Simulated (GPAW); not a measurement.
# Cost against accuracy in the optics of ZnO (zincite), part 2 of 2

Settings are changed, step by step, from a base run on ZnO (zincite).

GPAW 26.7.0; DFT, LDA, plane-wave PAW (GPAW data sets), scalar-relativistic, RPA, optical limit.

So far. Step 6 (Scissors of 1.2 eV): ε∞ goes from 5.88 to 4.50, at about the same cost with the bands' step included (this step alone took 30 s, against 30 s).

## (7) Scissors of 1.6 eV (continued)

The Im ε, E ∥ x has structure finer than the step of the table below, so its rows give means over 0.25 eV, whole bins alone (the curve runs from 0 to 14.0 eV). Peaks (eV: height): base run 0.716: 2.30, 1.382: 2.36, 1.840: 2.46, 3.510: 2.13, 4.607: 2.03, 6.875: 3.00, 10.448: 4.03; scissors of 1.6 eV 2.318: 2.34, 2.978: 2.39, 3.426: 2.46, 5.125: 2.13, 6.229: 2.03, 8.454: 2.98, 12.023: 4.02.

The runs together, line E ∥ x. Im ε, E ∥ x against photon energy; means over each step:

```tsv
photon energy (eV)	base run	scissors of 1.6 eV
0.25	0.216	0.0105
0.50	0.933	0.0219
0.75	1.91	0.0355
1.00	0.937	0.0535
1.25	1.68	0.0800
1.50	1.84	0.126
1.75	2.00	0.229
2.00	1.83	0.590
2.25	1.40	1.88
2.50	1.87	1.26
2.75	1.82	1.21
3.00	1.48	2.12
3.25	1.43	1.68
3.50	2.00	2.18
3.75	1.58	1.44
4.00	1.34	1.72
4.25	1.60	1.86
4.50	1.89	1.71
4.75	1.89	1.34
5.00	1.57	1.83
5.25	1.84	1.81
5.50	1.94	1.37
5.75	2.38	1.49
6.00	2.57	1.77
6.25	2.55	1.97
6.50	2.66	1.66
6.75	2.73	1.72
7.00	2.80	1.90
7.25	2.30	2.20
7.50	2.38	2.55
7.75	2.02	2.56
8.00	2.12	2.62
8.25	2.03	2.64
8.50	2.13	2.90
8.75	2.13	2.46
9.00	2.29	2.37
9.25	2.63	2.15
9.50	3.04	2.08
9.75	3.43	2.06
10.00	3.85	2.09
10.25	3.91	2.14
10.50	3.99	2.20
10.75	3.73	2.48
11.00	3.40	2.91
11.25	3.12	3.26
11.50	3.08	3.73
11.75	3.38	3.90
12.00	3.20	3.98
12.25	3.02	3.87
12.50	3.22	3.55
12.75	3.08	3.22
13.00	2.91	3.06
13.25	2.87	3.29
13.50	3.07	3.33
13.75	2.98	3.05
```

ε∞ goes from 5.88 to 4.26, at about the same cost with the bands' step included (this step alone took 30 s, against 30 s).

## (8) Scissors of 2 eV

The input, df.py:

```python
from gpaw.response.df import DielectricFunction

df = DielectricFunction('full.gpw', frequencies={'type': 'nonlinear', 'domega0': 0.03, 'omega2': 8},
                        ecut=50,
                        eta=0.15,
                        nbands=54,
                        eshift=2.0,
                        txt='df.txt')
for direction in ['x', 'z']:
    df.get_dielectric_function(xc='RPA', direction=direction, filename=f'df_{direction}.csv')
```

On the command line:

```
OMP_NUM_THREADS=1 python df.py
```

Numbers of over 12 decimals in the logs are rounded to 6 here.

What it wrote:

```text
Using integrator: PointIntegrator
NonLinearFrequencyDescriptor(from 0.000 to 65.973 eV, 499 points)
Nonperiodic BCs:  [False False False]
Using integrator: PointIntegrator
NonLinearFrequencyDescriptor(from 0.000 to 65.973 eV, 499 points)
Nonperiodic BCs:  [False False False]

Calculating chi0 body with:
    Ground state adapter containing:
    Number of spins: 1
    Number of kpoints: 864
    Number of irreducible kpoints: 100
    Number of completely occupied states: 18
    Number of partially occupied states: 18

    Linear response parametrization:
    q_c: [0.0, 0.0, 0.0]
[...]
Calculating chi0 optical extensions with:
    Ground state adapter containing:
    Number of spins: 1
    Number of kpoints: 864
    Number of irreducible kpoints: 100
    Number of completely occupied states: 18
    Number of partially occupied states: 18

    Linear response parametrization:
    Number of frequency points: 499
    Planewave cutoff: 50.0
    Number of bands: 54
    Number of planewaves: 37
    Broadening (eta): 0.15
Integrating chi0 head and wings.

Symmetries of q_c:
    Direct symmetries (Uq -> q): 6
    Indirect symmetries (TUq -> q): 6
In total 12 allowed symmetries.

100 groups of equivalent kpoints. 88.425926% reduction.

Integral kind: spectral function wings
```

The job ended after 30 s (1 thread of Arm Neoverse V1, shared host; peak memory 0.26 GiB).

Read-outs, printed or worked out from the files:

```
electronic dielectric constant ε∞, mean over x, y and z (by symmetry where fewer were run) : 4.063
main peak of Im epsilon, first axis                                                        : 12.45 eV
```

The Im ε, E ∥ x has structure finer than the step of the table below, so its rows give means over 0.25 eV, whole bins alone (the curve runs from 0 to 14.0 eV). Peaks (eV: height): base run 0.716: 2.30, 1.382: 2.36, 1.840: 2.46, 3.510: 2.13, 4.607: 2.03, 6.875: 3.00, 10.448: 4.03; scissors of 2 eV 2.701: 2.36, 3.385: 2.39, 3.850: 2.47, 5.515: 2.13, 6.602: 2.03, 8.895: 3.00, 12.423: 4.02.

The runs together, line E ∥ x. Im ε, E ∥ x against photon energy; means over each step:

```tsv
photon energy (eV)	base run	scissors of 2 eV
0.25	0.216	0.00734
0.50	0.933	0.0151
0.75	1.91	0.0239
1.00	0.937	0.0346
1.25	1.68	0.0485
1.50	1.84	0.0683
1.75	2.00	0.1000
2.00	1.83	0.161
2.25	1.40	0.319
2.50	1.87	1.00
2.75	1.82	1.96
3.00	1.48	0.985
3.25	1.43	1.72
3.50	2.00	1.87
3.75	1.58	2.01
4.00	1.34	1.86
4.25	1.60	1.42
4.50	1.89	1.88
4.75	1.89	1.83
5.00	1.57	1.50
5.25	1.84	1.45
5.50	1.94	2.00
5.75	2.38	1.60
6.00	2.57	1.34
6.25	2.55	1.61
6.50	2.66	1.89
6.75	2.73	1.90
7.00	2.80	1.58
7.25	2.30	1.84
7.50	2.38	1.95
7.75	2.02	2.38
8.00	2.12	2.58
8.25	2.03	2.56
8.50	2.13	2.66
8.75	2.13	2.74
9.00	2.29	2.81
9.25	2.63	2.32
9.50	3.04	2.38
9.75	3.43	2.03
10.00	3.85	2.12
10.25	3.91	2.04
10.50	3.99	2.14
10.75	3.73	2.14
11.00	3.40	2.30
11.25	3.12	2.64
11.50	3.08	3.05
11.75	3.38	3.44
12.00	3.20	3.86
12.25	3.02	3.92
12.50	3.22	3.99
12.75	3.08	3.74
13.00	2.91	3.41
13.25	2.87	3.14
13.50	3.07	3.11
13.75	2.98	3.37
```

ε∞ goes from 5.88 to 4.06, at about the same cost with the bands' step included (this step alone took 30 s, against 30 s).

## (9) The ladder

Times include the step that made the bands; memory is that of the last step alone.

Times are for 1 thread of Arm Neoverse V1, shared host. Results by setting:

```tsv
no.	run	electronic dielectric constant ε∞, mean over x, y and z (by symmetry where fewer were run)	time	memory (GiB)
1	dielectric function, RPA	5.876	3.9 min	0.26
2	scissors of 0.4 eV	5.226	3.9 min	0.26
3	scissors of 0.8 eV	4.807	3.9 min	0.26
4	scissors of 1.2 eV	4.502	3.9 min	0.26
5	scissors of 1.6 eV	4.261	3.9 min	0.26
6	scissors of 2 eV	4.063	3.9 min	0.26
```

## (10) Results

```
electronic dielectric constant ε∞, mean over x, y and z (by symmetry where fewer were run) (RPA) : 5.88
```

ε∞ moves most in “scissors of 2 eV” (-31 %), “scissors of 1.6 eV” (-27 %) and “scissors of 1.2 eV” (-23 %). On the mesh the gap is 0.70 eV and the least direct gap 0.70 eV. Across the runs of step 9 the electronic dielectric constant ε∞, mean over x, y and z (by symmetry where fewer were run) runs from 4.06 (scissors of 2 eV) to 5.88 (dielectric function, RPA). Excitons and phonon-assisted transitions are missing; LDA gaps are as a rule too small, which pulls the onset down and ε∞ up. In this version of GPAW the matrix elements of the optical limit are incomplete, which can lower ε − 1 by up to a tenth where first-row anions or d states rule, and shift it by more in d metals. In the base run the sum runs over mesh points 0.20 Å⁻¹ apart with no interpolation, so peaks are partly noise of the mesh; over so small a direct gap single mesh points weigh heavily, so ε∞, n and their changes from run to run can be far off.

[Machine, clock and banner lines and Python warnings are left out of the logs.]

[Logs are printed without paths, hosts, clocks, repeated set-up lines and the standing remarks that a program may print on its own settings, such as how far it seeks lower states.]

[Hosts, paths, dates, database ids (printed as entryN), source tags and the programs' standing remarks are cut or masked in the printed files.]
